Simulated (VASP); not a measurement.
# Indium phosphide: the part of the PBE0 gap opening lost by screening the exchange in HSE06

## Problem

Zinc-blende indium phosphide is a direct-gap semiconductor used in lasers and fast transistors. A semilocal functional such as PBE gives a small gap for it. Mixing in a share of exact exchange opens the gap, by an amount that depends on how far the exchange reaches. A global hybrid (PBE0) keeps it at all distances, while the screened hybrid HSE06 keeps only the short-range part. Anyone choosing between the two for band offsets or defect levels should know what the screening costs.

| quantity | symbol | value | unit | origin |
| --- | --- | --- | --- | --- |
| k-point mesh of the calculation | $\mathbf{k}$ | 4×4×4 | – | setting of the run |
| k-point mesh of the PBE run | $\mathbf{k}_0$ | 4×4×4 | – | setting of the run |
| band edges (direct gap): valence top, conduction bottom (fractional k) | $\mathbf{k}_v, \mathbf{k}_c$ | (0, 0, 0), (0, 0, 0) | – | computed [1] |
| PBE gap | $E_g(0)$ | 0.6763 | eV | computed [1] |
| share of exact exchange in the global hybrid | $\alpha_g$ | 0.25 | – | setting of the run |
| gap of that global hybrid | $E_g(\alpha_g)$ | 2.193 | eV | computed [2] |
| share of short-range exact exchange in HSE | $\alpha$ | 0.25 | – | setting of the run |
| range parameter of HSE06 | $\omega_6$ | 0.2 | 1/Å | setting of the run |
| computed HSE06 gap, used from here on to size the hole | $E_g^{HSE06}$ | 1.529 | eV | computed [3] |

[1] Computed: VASP 6.6.1, plane waves and PAW, Kohn-Sham DFT, PBE.

[2] Computed: VASP 6.6.1, plane waves and PAW, Kohn-Sham DFT, PBE0.

[3] Computed: VASP 6.6.1, plane waves and PAW, Kohn-Sham DFT, HSE06.

Constants: $e^2/4\pi\varepsilon_0$ = 14.4 eV Å; $a_B$ = 0.52918 Å.

1. Starting from the generalised Kohn-Sham equations, derive an upper limit for the gap lost by removing the long-range exact exchange.
2. Evaluate it for InP, and estimate the HSE06 gap and the fraction of the PBE0 opening that is lost.
3. Allow the exchange a finite range, and find the range implied by the computed HSE06 gap.
4. Judge how far the simple limit and the inferred range can be trusted.

## What separates the two hybrids

Both hybrids start from semilocal exchange $v_x$ and replace a share $\alpha$ of it by the exact exchange operator $K$. The Coulomb interaction is split as

$$\frac1r=\frac{\operatorname{erfc}(\omega r)}{r}+\frac{\operatorname{erf}(\omega r)}{r}.$$

The global hybrid makes the replacement in both parts, HSE only in the first. Their Hamiltonians therefore differ by

$$H^{glob}-H^{HSE}=\alpha\left(K^{LR}-v_x^{LR}\right).$$

Two approximations enter here. The orbitals are held fixed, so the gap is linear in $\alpha$. The semilocal term $v_x^{LR}$ is dropped, because it shifts the filled and empty edges nearly alike.

The long-range exchange operator has the kernel

$$K^{LR}(\mathbf r,\mathbf r')=-\frac{e^2}{4\pi\varepsilon_0}\,\rho(\mathbf r,\mathbf r')\,\frac{\operatorname{erf}(\omega|\mathbf r-\mathbf r'|)}{|\mathbf r-\mathbf r'|},$$

where $\rho(\mathbf r,\mathbf r')=\sum_i\phi_i(\mathbf r)\phi_i^*(\mathbf r')$ runs over the filled states of one spin. For $\omega r\ll1$ the last factor becomes the constant $2\omega/\sqrt\pi$. Since $\rho$ projects onto the filled states, a constant interaction lowers each of them by the same energy and leaves the empty ones alone.

## Why the constant gives an upper limit

The Fourier transform of $\operatorname{erf}(\omega r)/r$ is $(4\pi/\kappa^2)e^{-\kappa^2/4\omega^2}$. The expectation value of $K^{LR}$ in a state $n$ then contains

$$F_n(\boldsymbol\kappa)=\sum_i^{filled}\left|\langle i|e^{-i\boldsymbol\kappa\cdot\mathbf r}|n\rangle\right|^2,\qquad 0\le F_n\le1 .$$

At $\kappa=0$ this is 1 for the valence edge $v$ and 0 for the conduction edge $c$. With $d^3\kappa/(2\pi)^3\cdot4\pi/\kappa^2=(2/\pi)\,d\kappa$ after averaging over angles, the loss of gap is

$$L=\alpha\frac{e^2}{4\pi\varepsilon_0}\,\frac2\pi\int_0^\infty e^{-\kappa^2/4\omega^2}\,\overline{(F_v-F_c)}\,d\kappa .$$

The difference $F_v-F_c$ never exceeds 1, and the remaining integral is $\sqrt\pi\,\omega$. Hence

$$L\le L^{\max}=\alpha\,\frac{e^2}{4\pi\varepsilon_0}\,\frac{2\omega}{\sqrt\pi}.$$

## The limit for InP

The slope of the gap with the share of exact exchange is

$$\frac{dE_g}{d\alpha}=\frac{2.193-0.6763}{0.25}\ \text{eV}=6.067\ \text{eV},$$

and the global-hybrid gap at the share used in HSE is

$$E_g^{glob}=0.6763\ \text{eV}+0.25\times6.067\ \text{eV}=2.193\ \text{eV}.$$

Both hybrids use the same share, so this step merely returns the computed PBE0 gap, and the linear law is not put to work. The opening relative to PBE is $2.193-0.6763=1.517$ eV.

The largest loss is

$$L_6^{\max}=0.25\times14.4\ \text{eV Å}\times\frac{2\times0.2\ \text{Å}^{-1}}{\sqrt\pi}=0.8124\ \text{eV}.$$

This is $0.8124/1.517$, or 54 %, of the opening. The corresponding HSE06 gap is

$$E_g^{06}=2.193\ \text{eV}-0.8124\ \text{eV}=1.381\ \text{eV}.$$

## A finite range of exchange

Let the difference between the edges fall off as $\overline{F_v-F_c}=e^{-\kappa^2\sigma^2/2}$. This is the transform of a normalised Gaussian hole with width $\sigma$ along each Cartesian axis. The integral becomes

$$\frac2\pi\int_0^\infty e^{-\kappa^2\left(1/4\omega^2+\sigma^2/2\right)}d\kappa=\frac{2\omega}{\sqrt\pi}\,\frac1{\sqrt{1+2\omega^2\sigma^2}} .$$

The share of the largest loss that occurs is thus $q=1/\sqrt{1+2\omega^2\sigma^2}$. The computed HSE06 gap gives

$$q=\frac{2.193-1.529}{0.8124}=0.817,$$

$$\sigma=\frac1\omega\sqrt{\frac{1/q^2-1}{2}}=\frac{1}{0.2\ \text{Å}^{-1}}\sqrt{\frac{1/0.817^2-1}{2}}=2.5\ \text{Å},$$

or about five Bohr radii. The computed loss is $2.193-1.529=0.664$ eV, which is 44 % of the opening.

| quantity | model | reference value | unit | model less reference |
| --- | --- | --- | --- | --- |
| HSE06 gap with the largest loss, against the HSE06 calculation | 1.381 | 1.529 (a) | eV | −0.15 (−9.7 %) |

(a) Full calculation, as in [3].

## What the difference means

The reference is itself a calculation, with the HSE06 functional. The simple limit puts the gap 0.15 eV too low. Within the model, the reason is that it takes away too much exchange. The derivation predicts this sign: beyond short distances the long-range interaction is weaker than its value at the origin.

The width $\sigma$ was obtained from the HSE06 gap, so it interprets the difference and does not independently confirm it. Nor is it purely the size of the exchange hole: it also absorbs the neglected semilocal term and any change of the orbitals between the two hybrids. Away from $\kappa=0$ the conduction edge also overlaps with filled states and is lowered by the long-range exchange operator, which reduces the loss and makes $\sigma$ larger. Extended, covalent valence states act in the same direction.

The k-point mesh limits the accuracy of $\sigma$. For a cubic cell edge of roughly 6 Å, neighbouring points of the 4×4×4 mesh lie roughly 0.5 Å⁻¹ apart, while the long-range weight has fallen to $1/e$ at $\kappa=2\omega=0.4$ Å⁻¹. Much of the long-range exchange therefore belongs to the single mesh cell around $\kappa=0$, and the treatment of the Coulomb singularity there enters the PBE0 gap directly. If the weight of that cell is assigned to its centre, where $F_v-F_c=1$, the loss comes out too large and $\sigma$ too small. An error of 0.1 eV in the PBE0 gap would move $\sigma$ by about 1 Å. The HSE06 kernel has no singularity, but it varies over the same narrow width and is also coarsely sampled.

For these calculations, then, screening removes a little under half of the PBE0 opening. The constant alone gives the right scale but overestimates the loss by about a fifth; the inferred range is good only as an order of magnitude.

## Range of validity

**Range and size.** The constant suffices when $2\omega^2\sigma^2\ll1$. Here that quantity is about 0.5, so the finite-range factor already matters. In a molecule much smaller than $1/\omega$ the constant becomes accurate. For $\omega\sigma\gg1$ the Gaussian expression levels off, and the neglected semilocal term must be restored, since HSE then returns to the semilocal functional.

**Coupling.** The share $\alpha$ must be small enough to leave the edge orbitals nearly unchanged. If exchange reorders or strongly mixes the bands, the equations have to be solved self-consistently.

**Temperature and doping.** The valence edge must be filled and the conduction edge empty, which requires a thermal energy far below the gap and no degenerate doping. Otherwise partial occupations replace the sharp division into 1 and 0, and free carriers add screening that a fixed $\omega$ does not describe. Lattice vibrations shift the gap separately.

Wall times in the study that this comes from, which may hold more runs than are used here (VASP, SCF and bands, InP, 2 atoms, k-mesh 4×4×4, cutoff 400 eV), all on 4 MPI ranks of Intel Xeon 6975P-C (Granite Rapids), shared host:

| level | wall time |
| --- | --- |
| PBE | 8.2 s |
| HSE06 | 71 s |
| PBE0 | 68 s |

[Starting structures of one or more of these runs were taken from the Crystallography Open Database.]
